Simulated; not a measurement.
## Charge state +1 of In_Ga in Ga2O3 (R-3c)

One charge state (+1) of a substitutional impurity in Ga2O3 (R-3c), run in a cell of 80 host atoms with 1 Ga taken out and 1 In put in.

Calculated with an electronic-structure code; plane-wave PAW DFT, PBEsol; relaxation and single points of a defect supercell at fixed charge in a uniform background.

### Step 1. The structure

The cell holds 80 atoms: 31 Ga, 48 O and 1 In. Its edges and angles: a = 10.664 Å, b = 10.664 Å, c = 10.664 Å, α = 55.9°, β = 55.9°, γ = 55.9°. It derives from Ga2O3 (space group R-3c). Nearest the centre at fractional (0.572, 0.572, 0.572): In73 at 0.00 Å, O35 at 1.93 Å, O66 at 1.93 Å, O57 at 1.93 Å, O68 at 2.08 Å, O60 at 2.08 Å, O39 at 2.08 Å, Ga74 at 2.84 Å. The cell carries charge +1.

As a file:

```xyz
80
Lattice="5.0005 2.8870 8.9651 -5.0005 2.8870 8.9651 0.0000 -5.7741 8.9651" Properties=species:S:1:pos:R:3 pbc="T T T"
Ga    0.0000    0.0000   11.5073
Ga    0.0000    0.0000    8.6642
Ga    0.0000    0.0000    1.9403
Ga    0.0000    0.0000    4.7835
O     0.7571    1.5757    5.6032
O     0.9861   -1.4435    5.6032
O    -1.7432   -0.1322    5.6032
O    -0.7571   -1.5757    7.8445
O     1.7432    0.1322    7.8445
O    -0.9861    1.4435    7.8445
Ga    0.0000   -2.8870   15.9899
Ga    0.0000   -2.8870   13.1467
Ga    0.0000   -2.8870    6.4229
Ga    0.0000   -2.8870    9.2661
O     0.7571   -1.3113   10.0857
O     0.9861   -4.3306   10.0857
O    -1.7432   -3.0192   10.0857
O    -0.7571   -4.4628   12.3270
O     1.7432   -2.7548   12.3270
O    -0.9861   -1.4435   12.3270
Ga   -2.5002    1.4435   15.9899
Ga   -2.5002    1.4435   13.1467
Ga   -2.5002    1.4435    6.4229
Ga   -2.5002    1.4435    9.2661
O    -1.7432    3.0192   10.0857
O    -1.5142    0.0000   10.0857
O    -4.2434    1.3113   10.0857
O    -3.2573   -0.1322   12.3270
O    -0.7571    1.5757   12.3270
O    -3.4863    2.8870   12.3270
Ga   -2.5002   -1.4435   20.4724
Ga   -2.5002   -1.4435   17.6293
Ga   -2.5002   -1.4435   10.9054
Ga   -2.5002   -1.4435   13.7486
O    -1.7432    0.1322   14.5683
O    -1.5142   -2.8870   14.5683
O    -4.2434   -1.5757   14.5683
O    -3.2573   -3.0192   16.8096
O    -0.7571   -1.3113   16.8096
O    -3.4863    0.0000   16.8096
Ga    2.5002    1.4435   15.9899
Ga    2.5002    1.4435   13.1467
Ga    2.5002    1.4435    6.4229
Ga    2.5002    1.4435    9.2661
O     3.2573    3.0192   10.0857
O     3.4863    0.0000   10.0857
O     0.7571    1.3113   10.0857
O     1.7432   -0.1322   12.3270
O     4.2434    1.5757   12.3270
O     1.5142    2.8870   12.3270
Ga    2.5002   -1.4435   20.4724
Ga    2.5002   -1.4435   17.6293
Ga    2.5002   -1.4435   10.9054
Ga    2.5002   -1.4435   13.7486
O     3.2573    0.1322   14.5683
O     3.4863   -2.8870   14.5683
O     0.7571   -1.5757   14.5683
O     1.7432   -3.0192   16.8096
O     4.2434   -1.3113   16.8096
O     1.5142    0.0000   16.8096
Ga    0.0000    2.8870   20.4724
Ga    0.0000    2.8870   17.6293
Ga    0.0000    2.8870   10.9054
Ga    0.0000    2.8870   13.7486
O     0.7571    4.4628   14.5683
O     0.9861    1.4435   14.5683
O    -1.7432    2.7548   14.5683
O    -0.7571    1.3113   16.8096
O     1.7432    3.0192   16.8096
O    -0.9861    4.3306   16.8096
Ga    0.0000    0.0000   24.9550
Ga    0.0000    0.0000   22.1118
In    0.0000    0.0000   15.3880
Ga    0.0000    0.0000   18.2312
O     0.7571    1.5757   19.0508
O     0.9861   -1.4435   19.0508
O    -1.7432   -0.1322   19.0508
O    -0.7571   -1.5757   21.2921
O     1.7432    0.1322   21.2921
O    -0.9861    1.4435   21.2921
```

Known beforehand: the electronic dielectric constant, (4.48, 4.48, 4.35), and the static one, (13.06, 13.06, 18.86), from a response run on this crystal (DFPT, PBEsol) at that run's own cell.

The cell's shortest repeat is 10.0 Å.

Spin is on, and the cell's moment is fixed at 1 μB.

### Step 2. Relaxing the atoms, PBEsol

Each atom starts 0.05 Å or so off its site in a random direction: a symmetric start keeps its symmetry, and would miss off-centre moves and Jahn–Teller distortions. Forces are taken at one point at (¼, ¼, ¼). The cell holds 1 electron fewer than the neutral one, with a uniform background that keeps it neutral on the whole. The electron count is odd, so at least one spin is unpaired; this run locks the moment at 1 μB.

A first try with fixed occupations did not converge (80 cycles in all, 2.7 min). This run has a Fermi–Dirac width of 0.01 eV.

Input file qp1_M1.relax_smeared/input.yaml:

```yaml
crystal:
  lattice:
    - [2.50024695, 1.44351827, 4.48255119]
    - [-2.50024695, 1.44351827, 4.48255119]
    - [0.0, -2.88703649, 4.48255121]
  atoms:
    - { symbol: Ga, position: [0.85571286, 0.85571286, 0.85571286] }
    - { symbol: Ga, position: [0.64428714, 0.64428714, 0.64428714] }
    - { symbol: Ga, position: [0.14428714, 0.14428714, 0.14428714] }
    - { symbol: Ga, position: [0.35571286, 0.35571286, 0.35571286] }
    - { symbol: O, position: [0.75, 0.44719662, 0.05280338] }
    - { symbol: O, position: [0.44719662, 0.05280338, 0.75] }
    - { symbol: O, position: [0.05280338, 0.75, 0.44719662] }
    - { symbol: O, position: [0.25, 0.55280338, 0.94719662] }
    - { symbol: O, position: [0.94719662, 0.25, 0.55280338] }
    - { symbol: O, position: [0.55280338, 0.94719662, 0.25] }
  supercell: [2, 2, 2]
  defects: [{ substitution: { at: 72, symbol: In } }]
total_charge: 1
basis:
  ecutwfc: 420
  xc_grid: 2
hamiltonian:
  xc: pbesol
kpoints:
  mp_grid: { grid: [1, 1, 1], shift: [0.25, 0.25, 0.25] }
magnetization:
  spin_polarized: true
  initial_magnetization: 1
  spin_locking: { lock_magnetization: hard }
scf:
  occupations: { method: fermi_dirac, width: 0.01 }
  max_iter: 80
output:
  forces: true
  charged_corrections:
    epsilon: [4.48, 4.48, 4.35]
    static_epsilon: [13.06, 13.06, 18.86]
relax:
  f_tol: 0.02
  max_steps: 80
  random_displacement: { amplitude: 0.05, seed: 1025 }
checkpoint:
  write: "../qp1_M1.relax_smeared.run"
  compress: false
  write_wavefunctions: true
  write_every: 100000
```

The run is started by

```bash
$ dft run input.yaml --threads 8 --pin off --max-ram 22609MiB --backend cpu --events-out ev --progress --plain --runs-dir out
```

Numbers of over 12 decimals in the logs are rounded to 6 here.

Output:

```text
[... repeated set-up lines and file paths are left out, and long positions are rounded to six places ...]
Engine: dft, aarch64-unknown-linux-gnu
Pseudopotentials: kind: paw
Pseudopotential: Ga, paw, valence charge 13, recommended cutoff 420 eV (normal), Ga.paw
Pseudopotential: O, paw, valence charge 6, recommended cutoff 420 eV (normal), O.paw
Pseudopotential: In, paw, valence charge 13, recommended cutoff 420 eV (normal), In.paw
Functional definition: PBEsol
  exchange = pbesol_x
  correlation = pbesol_c
Crystal: 80 atoms, lattice volume = 776.554 Å³
Basis set: ecut = 420 eV, 15215 PW (Γ), exchange–correlation on 144×144×144 points (8 copies of the dense FFT grid, shifted against one another)
Bands: 432, of which v1, the nominal top of the filled ones, is band 352 counted from 1 (351 counted from 0)
Symmetry: 1 space group operations
k-points: 1
Non-local potential: Ga, projectors of the file, l = 0: 2, l = 1: 2, l = 2: 3, l = 3: 1
Non-local potential: O, projectors of the file, l = 0: 2, l = 1: 2, l = 2: 1
Non-local potential: In, projectors of the file, l = 0: 2, l = 1: 2, l = 2: 2, l = 3: 2
PAW form: soft (Blöchl's): semilocal exchange-correlation on the pseudo side does not see the compensation charge
PAW frozen core: Ga, regenerated for the run's functional, and the local potential with it (the file was generated under x = pbe(κ = 0.804, μ = 0.219515), c = pbe(β = 0.066725))
PAW frozen core: O, regenerated for the run's functional, and the local potential with it (the file was generated under x = pbe(κ = 0.804, μ = 0.219515), c = pbe(β = 0.066725))
PAW frozen core: In, regenerated for the run's functional, and the local potential with it (the file was generated under x = pbe(κ = 0.804, μ = 0.219515), c = pbe(β = 0.066725))
PAW one-centre angular grid: Ga, 590 points (default); XC on 64 Gauss nodes
PAW one-centre angular grid: O, 110 points (default); XC on 64 Gauss nodes
PAW one-centre angular grid: In, 590 points (default); XC on 64 Gauss nodes
Initial density: superposition of atomic densities (chi_scale 0.1, normalization cell, long waves kept (reshape's long-wave potential 0.11 eV rms))
Starting moments: Σ|m| = 1 μB on 80 of 80 sites
Initial wavefunctions: pseudopotential atomic-orbital guess
Functional: x = pbesol(κ = 0.804, μ = 0.123457), c = pbesol(β = 0.046)
SCF iter   1: F=—  HF=-148538.104664 eV  |F-HF|=—  |Δ(HF+E_count)|=         —  Δρ=5.74e-2 (↑5.55e-2 ↓5.74e-2)  dr2=4.39e1  dr2_m=9.97e-2  M=1.000 μB ∫|m|=1.032 μB  β_m=0.30  ethr=3.10e-3  ⟨swp⟩=6.0  Hψ=3114  notcnv=0
preconditioner: auto → Resta (q_TF=auto, 2.683 Å⁻¹)  ε∞=4.5  [insulator: Δε(μ)=0.051 eV  Ē_g=19.006 eV  σ=0.010 eV  W_gap=0.85  n_scr=276 (ndim 8)  ℏωp=35.3 eV  f_vac=0.000  D(μ)=14.63/eV (n_scr^D=70)  ε∞_Penn≈4.5]
spin=Collinear: Resta preconditioning applied to the charge; magnetization (m = ρ↑ − ρ↓) channel mixes plain (no charge-response kernel on spin).
SCF iter   2: F=—  HF=-148528.603178 eV  |F-HF|=—  |Δ(HF+E_count)|=    9.50e0  Δρ=3.82e-2 (↑3.67e-2 ↓3.82e-2)  dr2=1.93e1  dr2_m=8.34e-2  M=1.000 μB ∫|m|=1.054 μB  β_m=0.55  ethr=3.10e-3  ⟨swp⟩=3.0  Hψ=1350  notcnv=0  defer=148
SCF iter   3: F=—  HF=-148522.609478 eV  |F-HF|=—  |Δ(HF+E_count)|=    5.99e0  Δρ=2.72e-2 (↑1.25e-2 ↓2.72e-2)  dr2=1.16e1  dr2_m=6.56e-1  M=1.000 μB ∫|m|=1.171 μB  β_m=0.48  ethr=2.75e-3  ⟨swp⟩=4.0  Hψ=1350  notcnv=0  defer=148
SCF iter   4: F=—  HF=-148520.919153 eV  |F-HF|=—  |Δ(HF+E_count)|=    1.69e0  Δρ=1.05e-2 (↑4.63e-3 ↓1.05e-2)  dr2=1.68e0  dr2_m=1.28e-1  M=1.000 μB ∫|m|=1.137 μB  β_m=0.49  ethr=1.65e-3  ⟨swp⟩=2.0  Hψ=1007  notcnv=0  defer=148
SCF iter   5: F=—  HF=-148520.826773 eV  |F-HF|=—  |Δ(HF+E_count)|=   9.24e-2  Δρ=6.31e-3 (↑3.09e-3 ↓6.31e-3)  dr2=6.60e-1  dr2_m=3.81e-2  M=1.000 μB ∫|m|=1.125 μB  β_m=0.45  ethr=2.39e-4  ⟨swp⟩=3.0  Hψ=1184  notcnv=0  defer=148
SCF iter   6: F=—  HF=-148520.796398 eV  |F-HF|=—  |Δ(HF+E_count)|=   3.04e-2  Δρ=2.52e-3 (↑1.66e-3 ↓2.52e-3)  dr2=1.06e-1  dr2_m=7.13e-3  M=1.000 μB ∫|m|=1.105 μB  β_m=0.62  ethr=9.39e-5  ⟨swp⟩=4.0  Hψ=872  notcnv=0  defer=148
SCF iter   7: F=—  HF=-148520.842082 eV  |F-HF|=—  |Δ(HF+E_count)|=   4.57e-2  Δρ=3.09e-3 (↑1.30e-3 ↓3.09e-3)  dr2=1.30e-1  dr2_m=9.53e-3  M=1.000 μB ∫|m|=1.113 μB  β_m=0.55  ethr=1.50e-5  ⟨swp⟩=4.0  Hψ=1435  notcnv=0  defer=148
SCF iter   8: F=—  HF=-148520.839207 eV  |F-HF|=—  |Δ(HF+E_count)|=   2.88e-3  Δρ=1.80e-3 (↑4.71e-4 ↓1.80e-3)  dr2=4.25e-2  dr2_m=4.40e-3  M=1.000 μB ∫|m|=1.115 μB  β_m=0.48  ethr=1.50e-5  ⟨swp⟩=3.0  Hψ=1186  notcnv=0  defer=148
SCF iter   9: F=—  HF=-148520.836426 eV  |F-HF|=—  |Δ(HF+E_count)|=   2.78e-3  Δρ=8.15e-4 (↑2.71e-4 ↓8.15e-4)  dr2=7.52e-3  dr2_m=1.06e-3  M=1.000 μB ∫|m|=1.115 μB  β_m=0.51  ethr=6.05e-6  ⟨swp⟩=3.0  Hψ=877  notcnv=0  defer=148
SCF iter  10: F=—  HF=-148520.835839 eV  |F-HF|=—  |Δ(HF+E_count)|=   5.86e-4  Δρ=3.08e-4 (↑1.29e-4 ↓3.08e-4)  dr2=1.10e-3  dr2_m=1.69e-4  M=1.000 μB ∫|m|=1.115 μB  β_m=0.63  ethr=1.07e-6  ⟨swp⟩=1.5  Hψ=865  notcnv=0  defer=148
SCF iter  11: F=—  HF=-148520.836205 eV  |F-HF|=—  |Δ(HF+E_count)|=   3.65e-4  Δρ=1.98e-4 (↑9.47e-5 ↓1.98e-4)  dr2=6.68e-4  dr2_m=3.14e-5  M=1.000 μB ∫|m|=1.115 μB  β_m=0.54  ethr=1.57e-7  ⟨swp⟩=2.0  Hψ=1164  notcnv=0  defer=148
SCF iter  12: F=—  HF=-148520.836194 eV  |F-HF|=—  |Δ(HF+E_count)|=   1.05e-5  Δρ=7.16e-5 (↑3.19e-5 ↓7.16e-5)  dr2=7.66e-5  dr2_m=5.97e-6  M=1.000 μB ∫|m|=1.115 μB  β_m=0.54  ethr=9.50e-8  ⟨swp⟩=2.0  Hψ=1154  notcnv=0  defer=148
SCF iter  13: F=—  HF=-148520.836211 eV  |F-HF|=—  |Δ(HF+E_count)|=   1.67e-5  Δρ=3.32e-5 (↑1.86e-5 ↓3.32e-5)  dr2=1.83e-5  dr2_m=1.00e-6  M=1.000 μB ∫|m|=1.115 μB  β_m=0.53  ethr=1.09e-8  ⟨swp⟩=2.0  Hψ=1175  notcnv=0  defer=148
SCF iter  14: F=—  HF=-148520.836213 eV  |F-HF|=—  |Δ(HF+E_count)|=   2.75e-6  Δρ=3.30e-5 (↑8.55e-6 ↓3.30e-5)  dr2=1.32e-5  dr2_m=1.64e-6  M=1.000 μB ∫|m|=1.115 μB  β_m=0.49  ethr=1.42e-9  ⟨swp⟩=3.0  Hψ=1979  notcnv=0
SCF iter  15: F=—  HF=-148520.836213 eV  |F-HF|=—  |Δ(HF+E_count)|=  7.28e-10  Δρ=1.32e-5 (↑4.41e-6 ↓1.32e-5)  dr2=2.48e-6  dr2_m=2.28e-7  M=1.000 μB ∫|m|=1.115 μB  β_m=0.48  ethr=1.42e-9  ⟨swp⟩=2.5  Hψ=1667  notcnv=0
SCF iter  16: F=—  HF=-148520.836214 eV  |F-HF|=—  |Δ(HF+E_count)|=   4.83e-7  Δρ=2.04e-5 (↑3.34e-6 ↓2.04e-5)  dr2=5.15e-6  dr2_m=6.10e-7  M=1.000 μB ∫|m|=1.115 μB  β_m=0.35  ethr=3.53e-10  ⟨swp⟩=2.0  Hψ=1576  notcnv=0
SCF iter  17: F=-148520.836214 eV  HF=-148520.836214 eV  |F-HF|=1.34e-8  |Δ(HF+E_count)|=   2.70e-7  Δρ=4.45e-6 (↑2.23e-6 ↓4.45e-6)  dr2=2.57e-7  dr2_m=3.25e-8  M=1.000 μB ∫|m|=1.115 μB  ethr=3.53e-10  ⟨swp⟩=2.0  Hψ=1572  notcnv=0
[...]
SCF iter   6: F=—  HF=-148523.440100 eV  |F-HF|=—  |Δ(HF+E_count)|=   3.59e-6  Δρ=2.13e-5 (↑1.28e-5 ↓2.13e-5)  dr2=9.24e-6  dr2_m=3.58e-7  M=1.000 μB ∫|m|=1.123 μB  β_m=0.51  ethr=1.66e-9  ⟨swp⟩=2.0  Hψ=1416  notcnv=0  defer=148
SCF iter   7: F=—  HF=-148523.440099 eV  |F-HF|=—  |Δ(HF+E_count)|=   8.34e-7  Δρ=8.09e-6 (↑3.49e-6 ↓8.09e-6)  dr2=1.08e-6  dr2_m=8.39e-8  M=1.000 μB ∫|m|=1.123 μB  β_m=0.51  ethr=1.32e-9  ⟨swp⟩=2.0  Hψ=957  notcnv=0  defer=148
SCF iter   8: F=—  HF=-148523.440099 eV  |F-HF|=—  |Δ(HF+E_count)|=   2.70e-8  Δρ=1.16e-5 (↑2.17e-6 ↓1.16e-5)  dr2=1.62e-6  dr2_m=1.92e-7  M=1.000 μB ∫|m|=1.123 μB  β_m=0.42  ethr=1.54e-10  ⟨swp⟩=2.0  Hψ=973  notcnv=0  defer=148
iter 9 did not close the SCF: its close was put off for a magnetic moment that had not settled (scf_convergence_deferred on its scf_iter line)
SCF iter   9: F=-148523.440099 eV  HF=-148523.440099 eV  |F-HF|=2.71e-8  |Δ(HF+E_count)|=   6.57e-8  Δρ=2.12e-6 (↑1.28e-6 ↓2.12e-6)  dr2=9.55e-8  dr2_m=4.42e-9  M=1.000 μB ∫|m|=1.123 μB  β_m=0.46  ethr=1.42e-11  ⟨swp⟩=2.0  Hψ=2272  notcnv=0
iter 10 did not close the SCF: its close was put off for a magnetic moment that had not settled (scf_convergence_deferred on its scf_iter line)
SCF iter  10: F=-148523.440099 eV  HF=-148523.440099 eV  |F-HF|=4.31e-9  |Δ(HF+E_count)|=   9.55e-9  Δρ=1.19e-6 (↑7.79e-7 ↓1.19e-6)  dr2=3.30e-8  dr2_m=1.46e-9  M=1.000 μB ∫|m|=1.123 μB  β_m=0.51  ethr=1.36e-11  ⟨swp⟩=1.5  Hψ=2067  notcnv=0
iter 11 did not close the SCF: its close was put off for a magnetic moment that had not settled (scf_convergence_deferred on its scf_iter line)
SCF iter  11: F=-148523.440099 eV  HF=-148523.440099 eV  |F-HF|=7.51e-9  |Δ(HF+E_count)|=   1.13e-8  Δρ=8.73e-7 (↑3.10e-7 ↓8.73e-7)  dr2=1.10e-8  dr2_m=9.64e-10  M=1.000 μB ∫|m|=1.123 μB  β_m=0.47  ethr=4.69e-12  ⟨swp⟩=1.0  Hψ=2225  notcnv=0
iter 12 did not close the SCF: its close was put off for a magnetic moment that had not settled (scf_convergence_deferred on its scf_iter line)
SCF iter  12: F=-148523.440099 eV  HF=-148523.440099 eV  |F-HF|=6.26e-9  |Δ(HF+E_count)|=  1.75e-10  Δρ=8.32e-7 (↑2.06e-7 ↓8.32e-7)  dr2=8.20e-9  dr2_m=9.90e-10  M=1.000 μB ∫|m|=1.123 μB  β_m=0.41  ethr=1.56e-12  ⟨swp⟩=1.0  Hψ=1751  notcnv=0
SCF iter  13: F=-148523.440099 eV  HF=-148523.440099 eV  |F-HF|=6.69e-10  |Δ(HF+E_count)|=  2.33e-10  Δρ=3.05e-7 (↑1.25e-7 ↓3.05e-7)  dr2=1.29e-9  dr2_m=1.22e-10  M=1.000 μB ∫|m|=1.123 μB  ethr=1.17e-12  ⟨swp⟩=1.0  Hψ=1588  notcnv=0
SCF 5 converged in 13 iterations: F = -148523.440099 eV  dr2 = 1.29e-9
relax step   5: F+E_penalty+E_count = -148523.44009913 eV  Δ(F+E_penalty+E_count) = -1.639e-3 eV  max|allowed force component| = 5.920e-3 eV/Å  Δτ_max = 0.0053 Å  (13 SCF iters, accepted)
NSCF: frozen V_eff on 1 k-points
the band table was solved once a step of the walk had ended and its energy, with any forces and stress, was formed, with the checks that follow a solve (2978 applications of the Hamiltonian). They found nothing against the state; [...]
SCF converged after 13 iterations
Stability checked in part: among states of this total moment the steps that led to this state did not find it unstable. No probe was made; neither looks for a lower state of another moment (fixed_total_moment; see scf.lower_state_search)
Magnetization: 1.0000 μB (352.0000 up, 351.0000 down)
Absolute magnetization: 1.1226 μB (∫|ρ↑−ρ↓|, with the PAW one-centre terms)
Spin contamination: 0.0007 ħ² per cell (⟨S²⟩ above its minimum at these occupations)
Per-site moments (μB) at R_I (Å): [(2.2696947342200465e-5, 0.796960), (0.000305604, 0.793619), (-0.000158281, 0.793585), [... 77 left out ...]
Free energy (F): -148523.440099 eV
Harris-Foulkes:  -148523.440099 eV  (|F-HF|=6.69e-10)
Internal energy: -148523.430173 eV  (E = F + TS)
E sigma→0 (E₀):  -148523.435136 eV
Entropy (-TS):   -0.009927 eV (-0.124 meV/atom)
Fermi energy:    9.024353 (↑ 10.611401, ↓ 9.024345) eV
--- Per-component energies (eV) ---
  E_band       = 49.207135
  E_kinetic    = 12274.683689
  E_local      = -67404.426923  (includes V_loc(G=0)·N_el)
  E_nonlocal   = 16171.863210
  E_hartree    = 30328.218650
  E_xc         = -5780.716847
  E_vxc        = -6334.953767  (∫ρ·V_xc dr)
  E_paw        = -72157.397973  (= ΣΔE_a)
  E_vpaw       = -15314.512448  (= ΣTr[D̂ρ^β])
  E_aug_tail   = 0.115949  (compensation charges beyond the density's cutoff)
  E_ewald      = -61984.451962
  E_core_change = 28.682035  (= ΣΔE_core)
  E_smearing   = -0.009927  (= −TS)
  E_closure    = -0.000000  (closes the sum)
  E_deformation_potential = 18.691866  (in the stress; not in F)
  Σ components = -148523.440099   (vs F -148523.440099, Δ=0.00e0)
--- Forces (eV/Å), atoms counted from 1 ---
  atom   1  Ga    -0.00137279    -0.00216232    -0.00320588
  atom   2  Ga     0.00044425    -0.00148195    -0.00354433
  [... 8 atoms left out ...]
  atom  11  Ga     0.00102104    -0.00320850     0.00266919
  [... 9 atoms left out ...]
  atom  21  Ga    -0.00380548     0.00208485     0.00395692
  [... 13 atoms left out ...]
  atom  35  O     -0.00144431     0.00412314    -0.00174526
  [... 3 atoms left out ...]
  atom  39  O      0.00096760    -0.00105736    -0.00028136
  [... 17 atoms left out ...]
  atom  57  O     -0.00539654    -0.00088701    -0.00417050
  [... 2 atoms left out ...]
  atom  60  O     -0.00012703     0.00013296     0.00201074
  [... 5 atoms left out ...]
  atom  66  O      0.00255544    -0.00024269    -0.00117817
  [... 1 atom left out ...]
  atom  68  O     -0.00324549     0.00300528     0.00238711
  [... 4 atoms left out ...]
  atom  73  In     0.00057153    -0.00242907     0.00298415
  atom  74  Ga    -0.00137927    -0.00296147     0.00387204
  [... 6 atoms left out ...]
  max |Σ_I F_I| component: 2.75e-6 eV/Å
--- Charged-cell corrections in eV (Makov–Payne, q = +1.000 e, ε = [13.060, 13.060, 18.860]) ---
  F (periodic)     = -148523.440099  (uncorrected; the corrections below are reported, never added to it)
  E_corr1          = +0.153107  (monopole, q²α_M/2ε̄L, of the cell on which ε is isotropic)
  F Makov-Payne    = -148523.286992  (F + E_corr1; no measured alignment; for a localised charge, not one spread in a band: unchecked)
  no potential alignment in this run, which stands beside a crystal: run the host's input off dft write-host-input, and read the two finished runs by dft place-levels (neither reads a slab, a wire or a sheet, whose cell leaves a vacuum)
--- Band table (eV) ---
  k-point 0 ↑: bands = ["-9.7757", "-9.3110", "-9.0074", "-8.9924", [... 424 left out ...] "20.8049", "20.8587", "20.8964", "20.9029"]
  k-point 0 ↓: bands = ["-9.7505", "-9.2846", "-8.9676", "-8.9561", [... 424 left out ...] "20.8129", "20.8651", "20.9048", "20.9116"]
--- Relaxed structure (5 steps of the walk, 5 accepted, 0 SCFs on fresh bases) ---
  F+E_penalty+E_count = -148523.44009913 eV   max|allowed force component| = 5.920e-3 eV/Å
  atoms:
    - { symbol: Ga, position: [0.428594, 0.427902, 0.426627] }
    - { symbol: Ga, position: [0.323603, 0.322936, 0.321656] }
    [... 8 atoms left out ...]
    - { symbol: Ga, position: [0.426225, 0.424568, 0.934093] }
    [... 9 atoms left out ...]
    - { symbol: Ga, position: [0.425239, 0.935319, 0.424283] }
    [... 13 atoms left out ...]
    - { symbol: O, position: [0.359824, 0.737987, 0.523673] }
    [... 3 atoms left out ...]
    - { symbol: O, position: [0.473610, 0.623050, 0.785371] }
    [... 17 atoms left out ...]
    - { symbol: O, position: [0.525675, 0.359117, 0.736764] }
    [... 2 atoms left out ...]
    - { symbol: O, position: [0.787287, 0.472947, 0.621786] }
    [... 5 atoms left out ...]
    - { symbol: O, position: [0.738662, 0.524934, 0.357862] }
    [... 1 atom left out ...]
    - { symbol: O, position: [0.623686, 0.786568, 0.471728] }
    [... 4 atoms left out ...]
    - { symbol: In, position: [0.570890, 0.570203, 0.568936] }
    - { symbol: Ga, position: [0.680290, 0.679613, 0.678335] }
    [... 6 atoms left out ...]
```

Run time: 3.9 min. Hardware: 8 threads of Arm Neoverse V2, shared host; peak memory 4.1 GiB.

The steps of the relaxation:

```csv
step,energy less that of the first step (eV),largest force component (eV/Å)
1,0.0000,3.5246
2,-2.0112,0.8867
3,-2.5759,0.1892
4,-2.6022,0.0556
5,-2.6039,0.0059
```

The atoms that moved most (Å, from the sites as typed, ahead of the random displacement, the mean shift of all atoms taken out):

```csv
atom,dx,dy,dz,length
O57,0.072,-0.133,-0.029,0.154
O66,0.079,0.129,-0.030,0.154
O35,-0.151,0.004,-0.030,0.154
O39,0.006,-0.067,0.065,0.093
O60,0.054,0.039,0.064,0.093
O68,-0.061,0.027,0.064,0.092
Ga11,0.005,-0.059,0.013,0.061
Ga41,0.049,0.034,0.014,0.061
```

The largest force component ends at 0.0059 eV/Å, within the tolerance of 0.02 eV/Å. The energy fell by 2.60 eV, counted from the randomly displaced start.

Neighbours of In73 at the end:

```csv
atom,distance (Å)
O35,2.059
O57,2.059
O66,2.059
O68,2.199
O60,2.200
O39,2.200
Ga74,2.942
Ga41,3.022
Ga21,3.022
Ga11,3.022
```

[end of part 1 of 2]

[Logs are printed without paths, hosts, clocks, repeated set-up lines and the standing remarks that a program may print on its own settings, such as how far it seeks lower states.]

[Hosts, paths, dates, database ids (printed as entryN), source tags and the programs' standing remarks are cut or masked in the printed files.]

[A defect's name tells the site on which it was built; relaxed atoms can leave that site.]

[For some hosts the program warned that the k-mesh of the response run may be too coarse for force constants and the static dielectric constant; such warnings are not shown here.]
